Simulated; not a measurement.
# Charge state +3 of P_i (4-fold void) in ZnP2O6 (C2/c)

Wanted: the geometry of P_i (4-fold void) at charge +3 in ZnP2O6 (C2/c), and the states that it brings. We take a cell of 72 host atoms with 1 P put in.

Calculated with an electronic-structure code; plane-wave PAW DFT, PBEsol; relaxation and single points of a defect supercell at fixed charge in a uniform background.

### 1. The starting structure

The cell holds 73 atoms: 8 Zn, 17 P and 48 O. Its edges and angles: a = 10.196 Å, b = 9.464 Å, c = 13.214 Å, α = 50.2°, β = 61.9°, γ = 84.4°. It derives from ZnP2O6 (space group C2/c). Nearest the centre at fractional (0.968, 0.282, 0.218): P73 at 0.00 Å, O59 at 2.28 Å, O63 at 2.28 Å, O37 at 2.29 Å, O35 at 2.29 Å, O41 at 2.57 Å, O47 at 2.57 Å, P19 at 2.82 Å. The cell carries charge +3.

Known beforehand: the electronic dielectric constant, (2.92, 3.00, 2.95), and the static one, principal values (6.01, 7.97, 7.97), from a response run on this crystal (DFPT, PBEsol) at that run's own cell.

The cell's shortest repeat is 9.5 Å.

### 2. Geometry, PBEsol

Each atom starts 0.05 Å or so off its site in a random direction: a symmetric start keeps its symmetry, and would miss off-centre moves and Jahn–Teller distortions. Forces are taken at one point at (¼, ¼, ¼). The cell holds 3 electrons fewer than the neutral one, with a uniform background that keeps it neutral on the whole.

Input file qp3.relax/input.yaml:

```yaml
crystal:
  lattice:
    - [-1.57311874, 8.8895514, 4.73855652]
    - [8.20324935, 0.0, 4.72032161]
    - [9.77636809, 8.8895514, -0.01823491]
  atoms:
    - { symbol: Zn, position: [0.18413438, 0.06586562, 0.43413438] }
    - { symbol: Zn, position: [0.18413438, 0.06586562, 0.93413438] }
    - { symbol: Zn, position: [0.68413438, 0.56586562, 0.43413438] }
    - { symbol: Zn, position: [0.68413438, 0.56586562, 0.93413438] }
    - { symbol: Zn, position: [0.31586562, 0.43413438, 0.06586562] }
    - { symbol: Zn, position: [0.31586562, 0.43413438, 0.56586562] }
    - { symbol: Zn, position: [0.81586562, 0.93413438, 0.06586562] }
    - { symbol: Zn, position: [0.81586562, 0.93413438, 0.56586562] }
    - { symbol: P, position: [0.21996011, 0.02428815, 0.18996191] }
    - { symbol: P, position: [0.21996011, 0.02428815, 0.68996191] }
    - { symbol: P, position: [0.71996011, 0.52428815, 0.18996191] }
    - { symbol: P, position: [0.71996011, 0.52428815, 0.68996191] }
    - { symbol: P, position: [0.43996191, 0.81578983, 0.46996011] }
    - { symbol: P, position: [0.43996191, 0.81578983, 0.96996011] }
    - { symbol: P, position: [0.93996191, 0.31578983, 0.46996011] }
    - { symbol: P, position: [0.93996191, 0.31578983, 0.96996011] }
    - { symbol: P, position: [0.28003989, 0.47571185, 0.31003809] }
    - { symbol: P, position: [0.28003989, 0.47571185, 0.81003809] }
    - { symbol: P, position: [0.78003989, 0.97571185, 0.31003809] }
    - { symbol: P, position: [0.78003989, 0.97571185, 0.81003809] }
    - { symbol: P, position: [0.06003809, 0.68421017, 0.03003989] }
    - { symbol: P, position: [0.06003809, 0.68421017, 0.53003989] }
    - { symbol: P, position: [0.56003809, 0.18421017, 0.03003989] }
    - { symbol: P, position: [0.56003809, 0.18421017, 0.53003989] }
    - { symbol: O, position: [0.14922366, 0.04332041, 0.10707652] }
    - { symbol: O, position: [0.14922366, 0.04332041, 0.60707652] }
    - { symbol: O, position: [0.64922366, 0.54332041, 0.10707652] }
    - { symbol: O, position: [0.64922366, 0.54332041, 0.60707652] }
    - { symbol: O, position: [0.35707652, 0.9503794, 0.39922366] }
    - { symbol: O, position: [0.35707652, 0.9503794, 0.89922366] }
    - { symbol: O, position: [0.85707652, 0.4503794, 0.39922366] }
    - { symbol: O, position: [0.85707652, 0.4503794, 0.89922366] }
    - { symbol: O, position: [0.35077634, 0.45667959, 0.39292348] }
    - { symbol: O, position: [0.35077634, 0.45667959, 0.89292348] }
    - { symbol: O, position: [0.85077634, 0.95667959, 0.39292348] }
    - { symbol: O, position: [0.85077634, 0.95667959, 0.89292348] }
    - { symbol: O, position: [0.14292348, 0.5496206, 0.10077634] }
    - { symbol: O, position: [0.14292348, 0.5496206, 0.60077634] }
    - { symbol: O, position: [0.64292348, 0.0496206, 0.10077634] }
    - { symbol: O, position: [0.64292348, 0.0496206, 0.60077634] }
    - { symbol: O, position: [0.19737733, 0.1471282, 0.22947686] }
    - { symbol: O, position: [0.19737733, 0.1471282, 0.72947686] }
    - { symbol: O, position: [0.69737733, 0.6471282, 0.22947686] }
    - { symbol: O, position: [0.69737733, 0.6471282, 0.72947686] }
    - { symbol: O, position: [0.47947686, 0.67601761, 0.44737733] }
    - { symbol: O, position: [0.47947686, 0.67601761, 0.94737733] }
    - { symbol: O, position: [0.97947686, 0.17601761, 0.44737733] }
    - { symbol: O, position: [0.97947686, 0.17601761, 0.94737733] }
    - { symbol: O, position: [0.09663667, 0.44198597, 0.40989305] }
    - { symbol: O, position: [0.09663667, 0.44198597, 0.90989305] }
    - { symbol: O, position: [0.59663667, 0.94198597, 0.40989305] }
    - { symbol: O, position: [0.59663667, 0.94198597, 0.90989305] }
    - { symbol: O, position: [0.15989305, 0.80148431, 0.34663667] }
    - { symbol: O, position: [0.15989305, 0.80148431, 0.84663667] }
    - { symbol: O, position: [0.65989305, 0.30148431, 0.34663667] }
    - { symbol: O, position: [0.65989305, 0.30148431, 0.84663667] }
    - { symbol: O, position: [0.40336333, 0.05801403, 0.09010695] }
    - { symbol: O, position: [0.40336333, 0.05801403, 0.59010695] }
    - { symbol: O, position: [0.90336333, 0.55801403, 0.09010695] }
    - { symbol: O, position: [0.90336333, 0.55801403, 0.59010695] }
    - { symbol: O, position: [0.34010695, 0.69851569, 0.15336333] }
    - { symbol: O, position: [0.34010695, 0.69851569, 0.65336333] }
    - { symbol: O, position: [0.84010695, 0.19851569, 0.15336333] }
    - { symbol: O, position: [0.84010695, 0.19851569, 0.65336333] }
    - { symbol: O, position: [0.02052314, 0.82398239, 0.05262267] }
    - { symbol: O, position: [0.02052314, 0.82398239, 0.55262267] }
    - { symbol: O, position: [0.52052314, 0.32398239, 0.05262267] }
    - { symbol: O, position: [0.52052314, 0.32398239, 0.55262267] }
    - { symbol: O, position: [0.30262267, 0.3528718, 0.27052314] }
    - { symbol: O, position: [0.30262267, 0.3528718, 0.77052314] }
    - { symbol: O, position: [0.80262267, 0.8528718, 0.27052314] }
    - { symbol: O, position: [0.80262267, 0.8528718, 0.77052314] }
    - { symbol: P, position: [0.968488, 0.281512, 0.218488] }
  host:
    repeats: [1, 1, 1]
    atoms:
      - { symbol: Zn, position: [0.18413438, 0.06586562, 0.43413438] }
      - { symbol: Zn, position: [0.18413438, 0.06586562, 0.93413438] }
      # ... 70 more atoms of the perfect host
total_charge: 3
basis:
  ecutwfc: 420
  xc_grid: 2
hamiltonian:
  xc: pbesol
kpoints:
  mp_grid: { grid: [1, 1, 1], shift: [0.25, 0.25, 0.25] }
scf:
  occupations: { method: fixed }
  max_iter: 60
output:
  forces: true
  charged_corrections:
    epsilon: [2.92, 3.0, 2.95]
    static_epsilon: [[6.07, 0.0, -0.33], [0.0, 7.97, 0.0], [-0.33, 0.0, 7.91]]
    defect_position: [0.968488, 0.281512, 0.218488]
relax:
  f_tol: 0.02
  max_steps: 80
  random_displacement: { amplitude: 0.05, seed: 4566 }
checkpoint:
  write: "../qp3.relax.run"
  compress: false
  write_wavefunctions: true
  write_every: 100000
```

On the command line:

```console
dft run input.yaml --threads 4 --pin off --max-ram 7536MiB --backend cpu --events-out ev --progress --plain --runs-dir out
```

Numbers of over 12 decimals in the logs are rounded to 6 here.

Output:

```text
[... repeated set-up lines and file paths are left out, and long positions are rounded to six places ...]
Engine: dft, aarch64-unknown-linux-gnu
Pseudopotentials: kind: paw
Pseudopotential: Zn, paw, valence charge 12, recommended cutoff 420 eV (normal), Zn.paw
Pseudopotential: P, paw, valence charge 5, recommended cutoff 420 eV (normal), P.paw
Pseudopotential: O, paw, valence charge 6, recommended cutoff 420 eV (normal), O.paw
Functional definition: PBEsol
  exchange = pbesol_x
  correlation = pbesol_c
Crystal: 73 atoms, lattice volume = 823.122 Å³
Basis set: ecut = 420 eV, 16069 PW (Γ), exchange–correlation on 144×128×180 points (8 copies of the dense FFT grid, shifted against one another)
Bands: 306, of which v1, the nominal top of the filled ones, is band 233 counted from 1 (232 counted from 0)
Symmetry: 1 space group operations
k-points: 1
Non-local potential: Zn, projectors of the file, l = 0: 2, l = 1: 2, l = 2: 3, l = 3: 1
Non-local potential: P, projectors of the file, l = 0: 2, l = 1: 2, l = 2: 2
Non-local potential: O, projectors of the file, l = 0: 2, l = 1: 2, l = 2: 1
PAW form: soft (Blöchl's): semilocal exchange-correlation on the pseudo side does not see the compensation charge
PAW frozen core: Zn, regenerated for the run's functional, and the local potential with it (the file was generated under x = pbe(κ = 0.804, μ = 0.219515), c = pbe(β = 0.066725))
PAW frozen core: P, regenerated for the run's functional, and the local potential with it (the file was generated under x = pbe(κ = 0.804, μ = 0.219515), c = pbe(β = 0.066725))
PAW frozen core: O, regenerated for the run's functional, and the local potential with it (the file was generated under x = pbe(κ = 0.804, μ = 0.219515), c = pbe(β = 0.066725))
PAW one-centre angular grid: Zn, 590 points (default); XC on 64 Gauss nodes
PAW one-centre angular grid: P, 110 points (default); XC on 64 Gauss nodes
PAW one-centre angular grid: O, 110 points (default); XC on 64 Gauss nodes
Initial density: superposition of atomic densities (neutral atoms scaled as one to the charged cell's electrons: chi_scale 0, normalization atom), corrected by the library's trained network
Initial wavefunctions: pseudopotential atomic-orbital guess
Functional: x = pbesol(κ = 0.804, μ = 0.123457), c = pbesol(β = 0.046)
SCF iter   1: F=—  HF=-65789.101091 eV  |F-HF|=—  |Δ(HF+E_count)|=         —  Δρ=2.15e-2  dr2=1.08e1  ethr=1.77e-3  ⟨swp⟩=5.0  Hψ=1074  notcnv=0  defer=70
preconditioner: auto → Resta (q_TF=auto, 2.481 Å⁻¹)  ε∞=4.1  [insulator: Δε(μ)=2.308 eV  Ē_g=15.968 eV  n_scr=200 (ndim 8)  ℏωp=27.9 eV  f_vac=0.091  ε∞_Penn≈4.1]
SCF iter   2: F=—  HF=-65786.273820 eV  |F-HF|=—  |Δ(HF+E_count)|=    2.83e0  Δρ=9.19e-3  dr2=1.92e0  ethr=1.77e-3  ⟨swp⟩=4.0  Hψ=503  notcnv=0  defer=71
SCF iter   3: F=—  HF=-65787.292328 eV  |F-HF|=—  |Δ(HF+E_count)|=    1.02e0  Δρ=3.55e-2  dr2=2.21e1  ethr=4.11e-4  ⟨swp⟩=3.0  Hψ=428  notcnv=0  defer=71  recentre
SCF iter   4: F=—  HF=-65785.991352 eV  |F-HF|=—  |Δ(HF+E_count)|=    1.30e0  Δρ=1.82e-2  dr2=5.22e0  ethr=4.11e-4  ⟨swp⟩=3.0  Hψ=501  notcnv=0  defer=71
SCF iter   5: F=—  HF=-65786.087039 eV  |F-HF|=—  |Δ(HF+E_count)|=   9.57e-2  Δρ=9.14e-3  dr2=1.43e0  ethr=4.11e-4  ⟨swp⟩=3.0  Hψ=247  notcnv=0  defer=71
SCF iter   6: F=—  HF=-65786.004177 eV  |F-HF|=—  |Δ(HF+E_count)|=   8.29e-2  Δρ=7.29e-3  dr2=1.09e0  ethr=3.07e-4  ⟨swp⟩=2.0  Hψ=238  notcnv=0  defer=71
SCF iter   7: F=—  HF=-65785.909954 eV  |F-HF|=—  |Δ(HF+E_count)|=   9.42e-2  Δρ=4.76e-3  dr2=4.04e-1  ethr=2.34e-4  ⟨swp⟩=3.0  Hψ=309  notcnv=0  defer=71
SCF iter   8: F=—  HF=-65785.889944 eV  |F-HF|=—  |Δ(HF+E_count)|=   2.00e-2  Δρ=3.16e-3  dr2=1.99e-1  ethr=8.66e-5  ⟨swp⟩=2.0  Hψ=384  notcnv=0  defer=71
SCF iter   9: F=—  HF=-65785.892999 eV  |F-HF|=—  |Δ(HF+E_count)|=   3.05e-3  Δρ=7.74e-3  dr2=1.06e0  ethr=4.27e-5  ⟨swp⟩=3.0  Hψ=240  notcnv=0  defer=71  recentre
SCF iter  10: F=—  HF=-65785.887324 eV  |F-HF|=—  |Δ(HF+E_count)|=   5.67e-3  Δρ=3.41e-3  dr2=2.42e-1  ethr=4.27e-5  ⟨swp⟩=2.0  Hψ=309  notcnv=0  defer=71
SCF iter  11: F=—  HF=-65785.896254 eV  |F-HF|=—  |Δ(HF+E_count)|=   8.93e-3  Δρ=4.37e-3  dr2=4.13e-1  ethr=4.27e-5  ⟨swp⟩=2.0  Hψ=241  notcnv=0  defer=71
SCF iter  12: F=—  HF=-65785.900288 eV  |F-HF|=—  |Δ(HF+E_count)|=   4.03e-3  Δρ=9.57e-3  dr2=1.30e0  ethr=4.27e-5  ⟨swp⟩=2.0  Hψ=239  notcnv=0  defer=71  recentre
SCF iter  13: F=—  HF=-65785.887866 eV  |F-HF|=—  |Δ(HF+E_count)|=   1.24e-2  Δρ=3.71e-3  dr2=2.97e-1  ethr=4.27e-5  ⟨swp⟩=1.0  Hψ=314  notcnv=0  defer=71
SCF iter  14: F=—  HF=-65785.881666 eV  |F-HF|=—  |Δ(HF+E_count)|=   6.20e-3  Δρ=2.82e-3  dr2=1.68e-1  ethr=4.27e-5  ⟨swp⟩=1.0  Hψ=237  notcnv=0  defer=71
SCF iter  15: F=—  HF=-65785.877992 eV  |F-HF|=—  |Δ(HF+E_count)|=   3.67e-3  Δρ=1.40e-3  dr2=3.91e-2  ethr=3.60e-5  ⟨swp⟩=2.0  Hψ=240  notcnv=0  defer=71
SCF iter  16: F=—  HF=-65785.877450 eV  |F-HF|=—  |Δ(HF+E_count)|=   5.42e-4  Δρ=2.32e-3  dr2=8.73e-2  ethr=8.39e-6  ⟨swp⟩=2.0  Hψ=307  notcnv=0  defer=71
SCF iter  17: F=—  HF=-65785.876486 eV  |F-HF|=—  |Δ(HF+E_count)|=   9.65e-4  Δρ=4.79e-4  dr2=4.20e-3  ethr=8.39e-6  ⟨swp⟩=1.0  Hψ=237  notcnv=0  defer=71
SCF iter  18: F=—  HF=-65785.876388 eV  |F-HF|=—  |Δ(HF+E_count)|=   9.73e-5  Δρ=1.97e-4  dr2=6.73e-4  ethr=9.01e-7  ⟨swp⟩=2.0  Hψ=307  notcnv=0  defer=71
SCF iter  19: F=—  HF=-65785.876389 eV  |F-HF|=—  |Δ(HF+E_count)|=   1.01e-6  Δρ=3.00e-4  dr2=1.70e-3  ethr=1.44e-7  ⟨swp⟩=2.0  Hψ=311  notcnv=0  defer=71  recentre
SCF iter  20: F=-65785.876353 eV  HF=-65785.876361 eV  |F-HF|=7.94e-6  |Δ(HF+E_count)|=   2.82e-5  Δρ=2.74e-5  dr2=8.71e-6  ethr=2.15e-9  ⟨swp⟩=4.0  Hψ=1193  notcnv=0
SCF 1 converged in 20 iterations: F = -65785.876353 eV  dr2 = 8.71e-6
  greatest PAW one-centre occupation: 0.993 electrons in one spin orbital (limit 2), on the Zn atom at site 7 (counted from 0), in its partial waves of l = 2
relax step   1: F+E_penalty+E_count = -65785.87635323 eV  Δ(F+E_penalty+E_count) = +0.000e0 eV  max|allowed force component| = 6.273e0 eV/Å  Δτ_max = 0.0000 Å  (20 SCF iters, dr2 threshold 1.00e-5 eV, accepted)
[... the SCF cycles and remarks between the steps are left out from here to the last step ...]
relax step   2: F+E_penalty+E_count = -65789.08175731 eV  Δ(F+E_penalty+E_count) = -3.205e0 eV  max|allowed force component| = 4.451e0 eV/Å  Δτ_max = 0.1184 Å  (8 SCF iters, dr2 threshold 1.00e-4 eV, accepted)
relax step   3: F+E_penalty+E_count = -65792.42528609 eV  Δ(F+E_penalty+E_count) = -3.344e0 eV  max|allowed force component| = 2.027e0 eV/Å  Δτ_max = 0.1954 Å  (7 SCF iters, dr2 threshold 1.00e-4 eV, accepted)
[...]
relax step  10: F+E_penalty+E_count = -65794.09082431 eV  Δ(F+E_penalty+E_count) = -2.895e-2 eV  max|allowed force component| = 1.910e-1 eV/Å  Δτ_max = 0.0305 Å  (5 SCF iters, dr2 threshold 5.78e-5 eV, accepted)
relax step  11: F+E_penalty+E_count = -65793.86180712 eV  Δ(F+E_penalty+E_count) = +2.290e-1 eV  max|allowed force component| = 8.389e-1 eV/Å  Δτ_max = 0.1747 Å  (8 SCF iters, dr2 threshold 8.84e-6 eV, rejected (line search))
relax step  12: F+E_penalty+E_count = -65794.11477827 eV  Δ(F+E_penalty+E_count) = -2.395e-2 eV  max|allowed force component| = 1.326e-1 eV/Å  Δτ_max = 0.0408 Å  (11 SCF iters, accepted)
relax step  13: F+E_penalty+E_count = -65794.09394203 eV  Δ(F+E_penalty+E_count) = +2.084e-2 eV  max|allowed force component| = 3.388e-1 eV/Å  Δτ_max = 0.1000 Å  (8 SCF iters, dr2 threshold 4.26e-6 eV, rejected (line search))
relax step  14: F+E_penalty+E_count = -65794.12234441 eV  Δ(F+E_penalty+E_count) = -7.566e-3 eV  max|allowed force component| = 6.751e-2 eV/Å  Δτ_max = 0.0359 Å  (9 SCF iters, accepted)
relax step  15: F+E_penalty+E_count = -65794.12311525 eV  Δ(F+E_penalty+E_count) = -7.708e-4 eV  max|allowed force component| = 5.773e-2 eV/Å  Δτ_max = 0.0060 Å  (6 SCF iters, dr2 threshold 1.18e-6 eV, accepted)
relax step  16: F+E_penalty+E_count = -65794.11428511 eV  Δ(F+E_penalty+E_count) = +8.830e-3 eV  max|allowed force component| = 1.007e-1 eV/Å  Δτ_max = 0.0748 Å  (8 SCF iters, dr2 threshold 8.64e-7 eV, rejected (line search))
relax step  17: F+E_penalty+E_count = -65794.12480782 eV  Δ(F+E_penalty+E_count) = -1.693e-3 eV  max|allowed force component| = 2.730e-2 eV/Å  Δτ_max = 0.0222 Å  (9 SCF iters, accepted)
relax step  18: F+E_penalty+E_count = -65794.11951511 eV  Δ(F+E_penalty+E_count) = +5.293e-3 eV  max|allowed force component| = 1.002e-1 eV/Å  Δτ_max = 0.0375 Å  (8 SCF iters, rejected (line search))
relax step  19: F+E_penalty+E_count = -65794.12551138 eV  Δ(F+E_penalty+E_count) = -7.036e-4 eV  max|allowed force component| = 2.536e-2 eV/Å  Δτ_max = 0.0159 Å  (8 SCF iters, accepted)
relax step  20: F+E_penalty+E_count = -65794.12547725 eV  Δ(F+E_penalty+E_count) = +3.414e-5 eV  max|allowed force component| = 2.332e-2 eV/Å  Δτ_max = 0.0188 Å  (7 SCF iters, rejected (line search))
SCF iter   1: F=—  HF=-65794.126976 eV  |F-HF|=—  |Δ(HF+E_count)|=         —  Δρ=9.72e-4  dr2=3.22e-3  ethr=5.99e-6  ⟨swp⟩=6.0  Hψ=617  notcnv=0  defer=71
SCF iter   2: F=—  HF=-65794.126057 eV  |F-HF|=—  |Δ(HF+E_count)|=   9.19e-4  Δρ=4.83e-4  dr2=7.82e-4  ethr=6.92e-7  ⟨swp⟩=2.0  Hψ=424  notcnv=0  defer=71
SCF iter   3: F=—  HF=-65794.125816 eV  |F-HF|=—  |Δ(HF+E_count)|=   2.42e-4  Δρ=9.34e-5  dr2=4.80e-5  ethr=1.68e-7  ⟨swp⟩=2.0  Hψ=422  notcnv=0  defer=71
SCF iter   4: F=—  HF=-65794.125818 eV  |F-HF|=—  |Δ(HF+E_count)|=   2.05e-6  Δρ=3.88e-5  dr2=9.39e-6  ethr=1.03e-8  ⟨swp⟩=3.0  Hψ=498  notcnv=0  defer=71
SCF iter   5: F=—  HF=-65794.125817 eV  |F-HF|=—  |Δ(HF+E_count)|=   7.69e-7  Δρ=1.43e-5  dr2=1.38e-6  ethr=2.02e-9  ⟨swp⟩=3.0  Hψ=423  notcnv=0  defer=71
SCF iter   6: F=—  HF=-65794.125817 eV  |F-HF|=—  |Δ(HF+E_count)|=   3.60e-8  Δρ=5.65e-6  dr2=2.53e-7  ethr=2.96e-10  ⟨swp⟩=2.0  Hψ=472  notcnv=0  defer=71
SCF iter   7: F=-65794.125817 eV  HF=-65794.125817 eV  |F-HF|=2.47e-9  |Δ(HF+E_count)|=   1.14e-8  Δρ=1.69e-6  dr2=2.60e-8  ethr=2.15e-11  ⟨swp⟩=5.0  Hψ=1002  notcnv=0
SCF 21 converged in 7 iterations: F = -65794.125817 eV  dr2 = 2.60e-8
relax step  21: F+E_penalty+E_count = -65794.12581676 eV  Δ(F+E_penalty+E_count) = -3.054e-4 eV  max|allowed force component| = 8.277e-3 eV/Å  Δτ_max = 0.0091 Å  (7 SCF iters, accepted)
NSCF: frozen V_eff on 1 k-points
the band table was solved once a step of the walk had ended and its energy, with any forces and stress, was formed, with the checks that follow a solve (1480 applications of the Hamiltonian). They found nothing against the state; [...]
SCF converged after 7 iterations
Free energy (F): -65794.125817 eV
Harris-Foulkes:  -65794.125817 eV  (|F-HF|=2.47e-9)
Internal energy: -65794.125817 eV  (E = F + TS)
E sigma→0 (E₀):  -65794.125817 eV
Fermi energy:    4.712539 eV
--- Per-component energies (eV) ---
  E_band       = -1066.955873
  E_kinetic    = 10821.780153
  E_local      = -37917.961197  (includes V_loc(G=0)·N_el)
  E_nonlocal   = 7828.496570
  E_hartree    = 14632.811113
  E_xc         = -5606.417708
  E_vxc        = -5923.405772  (∫ρ·V_xc dr)
  E_paw        = -31141.270321  (= ΣΔE_a)
  E_vpaw       = -5141.601487  (= ΣTr[D̂ρ^β])
  E_aug_tail   = 0.116829  (compensation charges beyond the density's cutoff)
  E_ewald      = -24420.537548
  E_core_change = 8.856292  (= ΣΔE_core)
  E_smearing   = -0.000000  (= −TS)
  E_closure    = -0.000000  (closes the sum)
  E_deformation_potential = 39.292601  (in the stress; not in F)
  Σ components = -65794.125817   (vs F -65794.125817, Δ=0.00e0)
--- Forces (eV/Å), atoms counted from 1 ---
  atom   1  Zn    -0.00372214     0.00187043    -0.00154997
  atom   2  Zn     0.00363550     0.00032464     0.00152421
  [... 16 atoms left out ...]
  atom  19  P     -0.00118100     0.00208159    -0.00088948
  [... 1 atom left out ...]
  atom  21  P      0.00129332    -0.00300806    -0.00258765
  [... 13 atoms left out ...]
  atom  35  O      0.00109251    -0.00088925     0.00069620
  [... 1 atom left out ...]
  atom  37  O     -0.00240350     0.00128235    -0.00139074
  [... 3 atoms left out ...]
  atom  41  O     -0.00042344    -0.00347131    -0.00043918
  [... 5 atoms left out ...]
  atom  47  O      0.00362336     0.00156876    -0.00026822
  [... 2 atoms left out ...]
  atom  50  O      0.00110460     0.00153817     0.00130029
  [... 8 atoms left out ...]
  atom  59  O     -0.00066418     0.00124519     0.00273878
  [... 3 atoms left out ...]
  atom  63  O     -0.00059621    -0.00190187     0.00073737
  [... 9 atoms left out ...]
  atom  73  P     -0.00500682     0.00354925    -0.00008751
  max |Σ_I F_I| component: 4.04e-5 eV/Å
--- Charged-cell corrections in eV (Makov–Payne, q = +3.000 e, ε = [[6.070, 0.000, -0.330], [0.000, 7.970, 0.000], [-0.330, 0.000, 7.910]]) ---
  F (periodic)     = -65794.125817  (uncorrected; the corrections below are reported, never added to it)
  E_corr1          = +2.714160  (monopole, q²α_M/2ε̄L, of the cell on which ε is isotropic)
  F Makov-Payne    = -65791.411657  (F + E_corr1; no measured alignment; for a localised charge, not one spread in a band: unchecked)
  no potential alignment in this run, which stands beside a crystal: run the host's input off dft write-host-input, and read the two finished runs by dft place-levels (neither reads a slab, a wire or a sheet, whose cell leaves a vacuum)
--- Band table (eV) ---
  k-point 0: bands = ["-17.3767", "-17.1714", "-17.1143", "-16.7486", [... 298 left out ...] "15.4759", "15.5477", "15.6568", "15.7355"]
--- Relaxed structure (21 steps of the walk, 15 accepted, 0 SCFs on fresh bases) ---
  F+E_penalty+E_count = -65794.12581676 eV   max|allowed force component| = 8.277e-3 eV/Å
  atoms:
    - { symbol: Zn, position: [0.199805, 0.045527, 0.452336] }
    - { symbol: Zn, position: [0.187321, 0.071871, 0.925033] }
    [... 16 atoms left out ...]
    - { symbol: P, position: [0.779168, 0.987477, 0.304203] }
    [... 1 atom left out ...]
    - { symbol: P, position: [0.063366, 0.692617, 0.024906] }
    [... 13 atoms left out ...]
    - { symbol: O, position: [0.862857, 0.999996, 0.377614] }
    [... 1 atom left out ...]
    - { symbol: O, position: [0.146553, 0.553046, 0.097454] }
    [... 3 atoms left out ...]
    - { symbol: O, position: [0.159091, 0.140586, 0.241412] }
    [... 5 atoms left out ...]
    - { symbol: O, position: [0.971646, 0.185524, 0.417704] }
    [... 2 atoms left out ...]
    - { symbol: O, position: [0.092997, 0.443466, 0.908689] }
    [... 8 atoms left out ...]
    - { symbol: O, position: [0.905505, 0.567617, 0.085043] }
    [... 3 atoms left out ...]
    - { symbol: O, position: [0.833144, 0.205223, 0.150099] }
    [... 9 atoms left out ...]
    - { symbol: P, position: [0.997249, 0.221203, 0.262604] }
```

Elapsed: 5 min, on 4 threads of Arm Neoverse V1, shared host; peak memory 1.7 GiB; 19 min of CPU time.

(Part 1 of 2 ends here.)

[Logs are printed without paths, hosts, clocks, repeated set-up lines and the standing remarks that a program may print on its own settings, such as how far it seeks lower states.]

[Hosts, paths, dates, database ids (printed as entryN), source tags and the programs' standing remarks are cut or masked in the printed files.]

[A defect's name tells the site on which it was built; relaxed atoms can leave that site.]

[For some hosts the program warned that the k-mesh of the response run may be too coarse for force constants and the static dielectric constant; such warnings are not shown here.]
